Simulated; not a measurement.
# What goes wrong in a band-gap calculation: InSe (P-6m2), part 2 of 2

Aim: a reference run on InSe (P-6m2), then inputs with one mistake each.

DFT, LDA, plane waves, PAW.

So far. Step 2 (The sound run: LDA bands): The gap is direct, at Γ.

## (4) Faulty input 2

input.yaml

```yaml
crystal:
  lattice:
    - [7.5114173698, 1.0e-10, 0.0]
    - [-3.755708685, 6.5050782607, 0.0]
    - [0.0, 0.0, 30.7338429063]
  atoms:
    - { symbol: In, position: [0.0, 0.0, 0.57739368] }
    - { symbol: In, position: [0.0, 0.0, 0.42260632] }
    - { symbol: In, position: [0.33333333, 0.66666667, 0.92260951] }
    - { symbol: In, position: [0.33333333, 0.66666667, 0.07739049] }
    - { symbol: Se, position: [0.66666667, 0.33333333, 0.85300007] }
    - { symbol: Se, position: [0.66666667, 0.33333333, 0.14699993] }
    - { symbol: Se, position: [0.33333333, 0.66666667, 0.64701572] }
    - { symbol: Se, position: [0.33333333, 0.66666667, 0.35298428] }
kpoints:
  mp_grid: { grid: [3, 3, 1] }
hamiltonian:
  xc: lda
scf:
  occupations: { method: fermi_dirac, width: 0.1 }
  n_extra_bands: 6
  max_iter: 50
output:
  eigenvalues: true
  forces: true
  stress: true
  write_density: true
  write_potential: true
  elf: true
  volumetric_format: npy
```

Run with:

```bash
$ dft run input.yaml --threads 3 --pin off --max-ram 92160MiB --backend cuda --events-out ev --progress --plain --runs-dir out --devices 1 --max-vram 13GiB
```

Numbers of over 12 decimals in the logs are rounded to 6 here.

The log of the run:

```text
[...]
GPUs: using 1 of 1 available (devices: 1).
[...]
GPU FFT provider: cuFFT
GPU libraries: cuBLAS 13.8.2, cuFFT 12.4.0, cuSOLVER 12.3.4
Crystal: 8 atoms, lattice volume = 1501.728 Å³
Basis set: ecut = 420 eV, 29419 PW (Γ)
Bands: 64, of which v1, the nominal top of the filled ones, is band 58 counted from 1 (57 counted from 0)
Symmetry: 12 space group operations
[...]
k-points: 3 of 9 (time reversal used)
[...]
GPU buffer pool allocated for 629856 grid points (all kernels)
[...]
SCF iter   1: F=—  HF=-43343.679892 eV  |F-HF|=—  |Δ(HF+E_count)|=         —  Δρ=8.71e-3  dr2=6.59e0  ethr=1.77e-3  ⟨swp⟩=5.3  Hψ=581  notcnv=0
[...]
SCF iter  11: F=-43342.222219 eV  HF=-43342.222219 eV  |F-HF|=4.21e-8  |Δ(HF+E_count)|=   7.35e-7  Δρ=1.44e-6  dr2=8.62e-8  ethr=8.62e-11  ⟨swp⟩=11.0  Hψ=1661  notcnv=0
SCF 1 converged in 11 iterations: F = -43342.222219 eV  dr2 = 8.62e-8
[...]
SCF converged after 11 iterations
Free energy (F): -43342.222219 eV
[...]
Internal energy: -43341.101244 eV  (E = F + TS)
E sigma→0 (E₀):  -43341.661731 eV
Entropy (-TS):   -1.120975 eV (-140.122 meV/atom)
Fermi energy:    -2.974327 eV
[...]
--- Forces (eV/Å), atoms counted from 1 ---
  atom   1  In     0.00000000     0.00000000     0.47973824
  atom   2  In     0.00000000     0.00000000    -0.47973824
  atom   3  In     0.00000000     0.00000000    -0.48090986
  atom   4  In     0.00000000     0.00000000     0.48090986
  atom   5  Se    -0.00000000    -0.00000000     0.59246425
  atom   6  Se    -0.00000000    -0.00000000    -0.59246425
  atom   7  Se    -0.00000000    -0.00000000    -0.59144926
  atom   8  Se    -0.00000000    -0.00000000     0.59144926
  max |Σ_I F_I| component: 4.63e-18 eV/Å
--- Stress (GPa, compression-positive) ---
       -0.821809       0.000000       0.000000
        0.000000      -0.821809       0.000000
        0.000000       0.000000      -0.662097
  P = ⅓ Tr σ = -0.7686 GPa (-7.686 kbar)
--- Band table (eV) ---
  k-point 0: bands = [... 54 lower, -3.1012, -3.1012, -3.0785, -3.0677, -3.0669, -3.0550, -2.7243, -2.7223, ... 2 higher]
  k-point 1: bands = [... 54 lower, -3.1355, -3.1330, -3.1152, -3.1127, -3.0769, -3.0743, -2.6047, -2.6040, ... 2 higher]
  k-point 2: bands = [... 54 lower, -3.1574, -3.1572, -3.1282, -3.1273, -3.0937, -3.0934, -2.5419, -2.5415, ... 2 higher]
```

It took 15 s on 1 × NVIDIA H100 80GB HBM3 (shared by 6 runs) with 3 threads of AMD EPYC 7R13 (Zen 3), shared host; peak memory 1.2 GiB; 7.2 s of CPU time.

It printed:

- Fermi energy: -2.974 eV
- pressure: -0.7686 GPa
- gap: -0.02600 eV
- least direct gap: 8.18e-4 eV

Question: What is wrong here?

The run ended normally, though the input holds a fault or crude settings.

The fault: lattice typed in bohr. The numbers were read as ångström, so the cell is 1.89 times too long in every direction and the atoms are nearly free. The gap by band count reads -0.03 eV (the bands overlap) against 0.17 eV.

## (5) Faulty input 3

input.yaml

```yaml
crystal:
  lattice:
    - [3.9748709455, 0.0, 0.0]
    - [-1.9874354728, 3.4423392156, 0.0]
    - [0.0, 0.0, 16.2636494814]
  atoms:
    - { symbol: In, position: [0.0, 0.0, 0.5842950809] }
    - { symbol: In, position: [0.0, 0.0, 0.4157049191] }
    - { symbol: In, position: [0.3333333333, 0.6666666667, 0.9156997426] }
    - { symbol: In, position: [0.3333333333, 0.6666666667, 0.0843002574] }
    - { symbol: Se, position: [0.6666666667, 0.3333333333, 0.8378264049] }
    - { symbol: Se, position: [0.6666666667, 0.3333333333, 0.1621735951] }
    - { symbol: Se, position: [0.3333333333, 0.6666666667, 0.6621026916] }
    - { symbol: Se, position: [0.3333333333, 0.6666666667, 0.3378973084] }
kpoints:
  mp_grid: { grid: [6, 6, 2] }
hamiltonian:
  xc: lda
scf:
  occupations: { method: fixed }
  n_extra_bands: 6
output:
  eigenvalues: true
  forces: true
  stress: true
basis:
  ENCUT: 500
```

The log of the run:

```text
Error: YAML parse error: error: line 27 column 3: unknown field `ENCUT`, expected one of ecutwfc, ecutrho_ratio, smooth_cutoff_half_width, xc_grid, low_memory, fft_grid_basis, precision, gaussian, splines
  --> <input>:27:3
   |
25 |   stress: true
26 | basis:
27 |   ENCUT: 500
   |   ^ unknown field `ENCUT`, expected one of ecutwfc, ecutrho_ratio, smooth_cutoff_half_width, xc_grid, low_memory, fft_grid_basis, precision, gaussian, splines
28 | checkpoint: { write: ck, compress: false, write_wavefunctions: fals…
   |
```

The job ended after 0.04 s (3 threads; peak memory 0.028 GiB).

Q: What is wrong here?

The run ended with an error.

The program's message: “Error: YAML parse error: error: line 27 column 3: unknown field `ENCUT`, expected one of ecutwfc, ecutrho_ratio, smooth_cutoff_half_width, xc_grid, low_memory, fft_grid_basis, precision, gaussian, spl …”

The fault: a key or word of another program. The word belongs to another program; here the wavefunction cutoff is basis.ecutwfc, the mesh kpoints.mp_grid and the screened hybrid hse06.

## (6) Faulty input 4

input.yaml: that of step 5 with these lines changed.

```diff
@@ -16,2 +16,11 @@
   mp_grid: { grid: [6, 6, 2] }
+  band_path:
+    path:
+      - [0.0, 0.0, 0.0]
+      - [0.5, 0.0, 0.0]
+      - [0.33333333, 0.33333333, 0.0]
+      - [0.0, 0.0, 0.5]
+      - [0.5, 0.0, 0.5]
+      - [0.33333333, 0.33333333, 0.5]
+    npoints: 1
 hamiltonian:
@@ -19,4 +28,5 @@
 scf:
-  occupations: { method: fixed }
+  occupations: { method: fermi_dirac, width: 0.05 }
   n_extra_bands: 6
+  max_iter: 60
 output:
@@ -25,3 +35,6 @@
   stress: true
-basis:
-  ENCUT: 500
+  write_density: true
+  write_potential: true
+  elf: true
+  volumetric_format: npy
+total_charge: -1
```

The log of the run:

```text
[...]
GPUs: using 1 of 1 available (devices: 1).
[...]
GPU FFT provider: cuFFT
GPU libraries: cuBLAS 13.8.2, cuFFT 12.4.0, cuSOLVER 12.3.4
Crystal: 8 atoms, lattice volume = 222.533 Å³
Basis set: ecut = 420 eV, 4387 PW (Γ)
Bands: 65, of which v1, the nominal top of the filled ones, is band 59 counted from 1 (58 counted from 0)
Symmetry: 12 space group operations
[...]
k-points: 14 of 72 (time reversal used)
[...]
GPU buffer pool allocated for 87480 grid points (all kernels)
[...]
SCF iter   1: F=—  HF=-43357.611208 eV  |F-HF|=—  |Δ(HF+E_count)|=         —  Δρ=2.86e-2  dr2=2.63e0  ethr=1.77e-3  ⟨swp⟩=6.1  Hψ=3745  notcnv=0
[...]
SCF iter   9: F=-43356.619067 eV  HF=-43356.619067 eV  |F-HF|=6.64e-9  |Δ(HF+E_count)|=   7.85e-8  Δρ=2.64e-6  dr2=2.00e-8  ethr=8.55e-11  ⟨swp⟩=8.1  Hψ=6495  notcnv=0
SCF 1 converged in 9 iterations: F = -43356.619067 eV  dr2 = 2.00e-8
[...]
SCF converged after 9 iterations
Free energy (F): -43356.619067 eV
[...]
Internal energy: -43356.588516 eV  (E = F + TS)
E sigma→0 (E₀):  -43356.603791 eV
Entropy (-TS):   -0.030550 eV (-3.819 meV/atom)
Fermi energy:    9.092605 eV
[...]
--- Forces (eV/Å), atoms counted from 1 ---
  atom   1  In    -0.00000000     0.00000000    -0.21779178
  atom   2  In    -0.00000000     0.00000000     0.21779178
  atom   3  In    -0.00000000     0.00000000     0.27936718
  atom   4  In    -0.00000000     0.00000000    -0.27936718
  atom   5  Se     0.00000000    -0.00000000    -0.33291402
  atom   6  Se     0.00000000    -0.00000000     0.33291402
  atom   7  Se    -0.00000000     0.00000000     0.31701164
  atom   8  Se    -0.00000000     0.00000000    -0.31701164
  max |Σ_I F_I| component: 1.16e-16 eV/Å
--- Stress (GPa, compression-positive) ---
        0.641174      -0.000000      -0.000000
       -0.000000       0.641174       0.000000
       -0.000000       0.000000       0.624928
  P = ⅓ Tr σ = 0.6358 GPa (6.358 kbar)
--- Band table (eV; the first three rows and the last of 14) ---
  k-point 0: bands = [... 55 lower, 6.4527, 6.4527, 7.6666, 7.8228, 9.3680, 9.5207, 9.6220, 11.7199, ... 2 higher]
  k-point 1: bands = [... 55 lower, 6.4171, 6.5389, 6.6061, 8.7408, 8.8589, 9.5793, 9.6406, 11.7632, ... 2 higher]
  k-point 2: bands = [... 55 lower, 6.2044, 6.3831, 7.3951, 9.1681, 9.7316, 10.1388, 10.2887, 11.1808, ... 2 higher]
  k-point 13: bands = [... 55 lower, 5.3912, 5.5772, 6.0346, 8.9854, 9.2935, 9.8559, 10.1713, 10.5872, ... 2 higher]
```

Run time: 13 s. Hardware: 1 × NVIDIA H100 80GB HBM3 (shared by 6 runs) with 3 threads; peak memory 1 GiB.

It printed:

- Fermi energy: 9.093 eV
- pressure: 0.6358 GPa

What is wrong here?

The run ended normally, though the input holds a fault or crude settings.

The fault: a charged cell. The added or removed charge fills or empties states, and the cell is no longer the neutral crystal; it is another system.

## (7) What came out

| Property | Result |
| --- | --- |
| sound run | gap 0.17 eV |
| cutoff far too low | converged, gap -0.84 eV |
| lattice typed in bohr | converged, gap -0.03 eV |
| a key or word of another program | refused |
| a charged cell | converged |

**Reading.** 2 of the 4 faulty inputs ran to the end and printed a gap: a normal exit is no proof of a sound input, and warnings, forces and pressure in the log are worth a look.

[Paths, hosts, dates, memory and timing lines, banners, echoed tables and standing remarks are left out of the program output.]

[Logs are printed without paths, hosts, clocks, repeated set-up lines and the standing remarks that a program may print on its own settings, such as how far it seeks lower states.]

[Runs of the session that timed out or met a known fault of the program may be left out.]

[Cells called generated may have been cut or substituted from an entry of the Crystallography Open Database or the Materials Project.]

[Hosts, paths, dates, database ids (printed as entryN), source tags and the programs' standing remarks are cut or masked in the printed files.]
